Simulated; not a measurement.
# Bands, cutoff and cost in G0W0 for WO3 (P6/mmm), part 2 of 2

Aim: see how the G0W0 gap of WO3 (P6/mmm) on LDA moves with empty bands and screening cutoff, and what each rung costs.

G0W0 on LDA, plane waves, PAW. Known limits of the many-body steps: not at the basis limit; no spin-orbit coupling; coarse k mesh.

So far. Step 4 (986 empty bands, screening to 180 eV): Against the run with 3×3×4 mesh, 458 empty bands, screening to 108 eV, the gap moves by +0.05 eV.

## 5. Changing the frequency model: 3×3×4 mesh, 986 empty bands, screening to 180 eV, plasmon pole

A plasmon pole stands in for the full frequency dependence of the screening; this run shows what that costs in accuracy.

input.yaml reads:

```yaml
crystal:
  lattice:
    - [7.298, 0.0, 0.0]
    - [-3.649, 6.3202533968, 0.0]
    - [0.0, 0.0, 3.899]
  atoms:
    - { symbol: W, position: [0.5, 0.0, 0.0] }
    - { symbol: W, position: [0.5, 0.5, 0.0] }
    - { symbol: W, position: [0.0, 0.5, 0.0] }
    - { symbol: O, position: [0.5, 0.0, 0.5] }
    - { symbol: O, position: [0.5, 0.5, 0.5] }
    - { symbol: O, position: [0.0, 0.5, 0.5] }
    - { symbol: O, position: [0.212, 0.424, 0.0] }
    - { symbol: O, position: [0.788, 0.212, 0.0] }
    - { symbol: O, position: [0.576, 0.788, 0.0] }
    - { symbol: O, position: [0.788, 0.576, 0.0] }
    - { symbol: O, position: [0.212, 0.788, 0.0] }
    - { symbol: O, position: [0.424, 0.212, 0.0] }
kpoints:
  mp_grid: { grid: [3, 3, 4] }
hamiltonian:
  xc: lda
scf:
  occupations: { method: fixed }
gw:
  n_empty_bands: 986
  ecut_chi: 180.0
  qp_bands: [v4, c4]
  qp_kpoints: band_edges
  screening: { model: godby_needs }
```

Started as:

```console
> dft run input.yaml --threads 3 --pin off --max-ram 92160MiB --backend cuda --events-out ev --progress --plain --runs-dir out --devices 1 --max-vram 13GiB
```

Numbers of over 12 decimals in the logs are rounded to 6 here.

The program printed:

```text
GPUs: using 1 of 1 available (devices: 1).
[...]
GPU FFT provider: cuFFT
GPU libraries: cuBLAS 13.8.2, cuFFT 12.4.0, cuSOLVER 12.3.4
Crystal: 12 atoms, lattice volume = 179.842 Å³
Basis set: ecut = 420 eV, 3493 PW (Γ)
Bands: 60, of which v1, the nominal top of the filled ones, is band 48 counted from 1 (47 counted from 0)
Symmetry: 24 space group operations
[...]
k-points: 9 of 36
[...]
0    52      6.9968   -17.4359    -4.1378   -22.4590  0.7813     7.8859     7.8822  root
[...]
8    49      7.0764   -16.4449    -4.3432   -21.6459  0.7857     7.9384     7.9343  root
     8    50      8.5815   -16.9779    -4.9111   -22.8567  0.7780     9.5740     9.5493  root
     8    51      8.5815   -16.9779    -4.9111   -22.8567  0.7780     9.5740     9.5493  root
     8    52      8.5980   -16.9806    -5.0927   -23.0672  0.7710     9.6017     9.5919  root
[key lines of the parts left out:]
SCF converged after 8 iterations
Free energy (F): -35389.489410 eV
Fermi energy:    4.634056 eV
```

The job ended after 57 s (1 × NVIDIA H100 80GB HBM3 (shared by 6 runs) with 3 threads of AMD EPYC 7R13 (Zen 3), shared host; peak memory 5.1 GiB).

This step gave:

| Quantity | Value |
| --- | --- |
| bands summed | 1034 |
| plasmon-pole fit frequency | 27.13 eV |
| RPA ε∞ on this mesh (eigenvalues) | 8.556, 8.556, 15.86 |
| plane waves in the screening matrix | 975 |
| G0W0 gap on the mesh | 1.205 eV |
| k of the valence top | 0, 0, -0.5 |
| k of the conduction bottom | 0, 0, 0 |
| starting gap on the mesh | 0.4886 eV |
| least direct G0W0 gap on the computed points | 2.156 eV |

Against the run with 3×3×4 mesh, 986 empty bands, screening to 180 eV, the gap moves by −0.07 eV.

## 6. Changing the files and raising the bands: 3×3×4 mesh, 1461 empty bands, screening to 234 eV, hard PAW files

Other atomic data (hard PAW) test the pseudisation: the cutoff goes from 420 to 930 eV and the valence electrons from 96 to 138, which opens shells that were frozen. Bands and screening cutoff change too, so the step is no clean test of the files.

input.yaml, as its differences from that of step 5:

```diff
@@ -22,2 +22,3 @@
   xc: lda
+  pseudopotentials: { kind: paw, source: dft }
 scf:
@@ -25,6 +26,6 @@
 gw:
-  n_empty_bands: 986
-  ecut_chi: 180.0
+  n_empty_bands: 1461
+  ecut_chi: 234.0
   qp_bands: [v4, c4]
   qp_kpoints: band_edges
-  screening: { model: godby_needs }
+  screening: { model: contour_deformation }
```

The program printed:

```text
GPUs: using 1 of 1 available (devices: 1).
[...]
GPU FFT provider: cuFFT
GPU libraries: cuBLAS 13.8.2, cuFFT 12.4.0, cuSOLVER 12.3.4
Crystal: 12 atoms, lattice volume = 179.842 Å³
Basis set: ecut = 930 eV, 11599 PW (Γ)
Bands: 83, of which v1, the nominal top of the filled ones, is band 69 counted from 1 (68 counted from 0)
Symmetry: 24 space group operations
[...]
k-points: 9 of 36
[...]
0    73      8.3437   -17.3948    -4.4579   -22.4225  0.7214     8.9237     8.9134  root
[...]
8    70      8.4247   -16.4370    -4.6497   -21.6385  0.7234     8.9864     8.9765  root
     8    71      9.9336   -16.9375    -5.3581   -22.8226  0.6763    10.4731    10.4606  root
     8    72      9.9336   -16.9375    -5.3581   -22.8226  0.6763    10.4731    10.4606  root
     8    73      9.9519   -16.9486    -5.5231   -23.0398  0.6832    10.5348    10.5201  root
[key lines of the parts left out:]
SCF converged after 11 iterations
Free energy (F): -57874.915663 eV
Fermi energy:    5.970654 eV
```

The job ended after 2.2 min (1 × NVIDIA H100 80GB HBM3 (shared by 6 runs) with 3 threads; peak memory 7.4 GiB).

This step gave:

| Property | Result |
| --- | --- |
| bands summed | 1530 |
| RPA ε∞ on this mesh (eigenvalues) | 8.539, 8.539, 15.77 |
| plane waves in the screening matrix | 1443 |
| G0W0 gap on the mesh | 1.329 eV |
| k of the valence top | 0, 0, -0.5 |
| k of the conduction bottom | 0, 0, 0 |
| starting gap on the mesh | 0.4946 eV |
| least direct G0W0 gap on the computed points | 2.227 eV |

Against the run with 3×3×4 mesh, 986 empty bands, screening to 180 eV, the gap moves by +0.06 eV.

## 7. The runs together

Times are wall times on 1 × NVIDIA H100 80GB HBM3 (shared by 6 runs) with 3 threads of AMD EPYC 7R13 (Zen 3), shared host, good to a factor of about two.

```csv
mesh,files,frequency,bands summed,cutoff (eV),start (eV),G0W0 (eV),time,host memory (GiB)
3×3×4,default PAW,contour deformation,210,54,0.489,1.328,18 s,1.2
3×3×4,default PAW,contour deformation,506,108,0.489,1.219,25 s,1.7
3×3×4,default PAW,contour deformation,1034,180,0.489,1.274,72 s,3.2
3×3×4,default PAW,plasmon pole,1034,180,0.489,1.205,57 s,5.1
3×3×4,hard PAW,contour deformation,1530,234,0.495,1.329,2.2 min,7.4
```

How the two edges are built up, in eV (the quasiparticle level is the starting level plus Σx plus Σc less Vxc):

```csv
run,edge,start,Σx,Σc,Vxc,Z,QP
210 bands,valence top,4.63,-26.18,5.04,-21.45,0.68,4.95
210 bands,conduction bottom,5.12,-15.49,-3.83,-20.47,0.76,6.27
506 bands,valence top,4.63,-26.18,4.81,-21.45,0.67,4.71
506 bands,conduction bottom,5.12,-15.49,-4.17,-20.47,0.75,5.93
1034 bands,valence top,4.63,-26.18,4.58,-21.45,0.67,4.49
1034 bands,conduction bottom,5.12,-15.49,-4.34,-20.47,0.75,5.76
```

## 8. Results

```json
{"210 bands, 54 eV": "1.328 eV", "506 bands, 108 eV": "1.219 eV", "1034 bands, 180 eV": "1.274 eV", "mesh and start": "3×3×4, LDA"}
```

In words: From 210 to 1034 bands the gap moves by −0.05 eV while the time grows 4.0-fold. Σc changes by −0.46 eV at the valence top and −0.51 eV at the conduction bottom, so the levels themselves move more than the gap between them. The gap turns back along the series, so no limit is drawn from it. The plasmon-pole model gives −0.07 eV against contour deformation, 9 % of the correction (the least direct gap moves by −0.03 eV). With hard PAW files and 1530 bands the gap is 1.33 eV. The 3×3×4 mesh is coarse for this cell (its supercell is 16 Å along the shortest edge). The RPA ε∞ on it, from the LDA start, is 8.56 and 15.86; such meshes misread the long-range screening, most where the gap is narrow. The many-body steps are scalar-relativistic: spin-orbit coupling is not in them.

[Paths, hosts, dates, memory and timing lines, banners, echoed tables and standing remarks are left out of the program output.]

[Logs are printed without paths, hosts, clocks, repeated set-up lines and the standing remarks that a program may print on its own settings, such as how far it seeks lower states.]

[Runs of the session that timed out or met a known fault of the program may be left out.]

[Cells called generated may have been cut or substituted from an entry of the Crystallography Open Database or the Materials Project.]

[Hosts, paths, dates, database ids (printed as entryN), source tags and the programs' standing remarks are cut or masked in the printed files.]
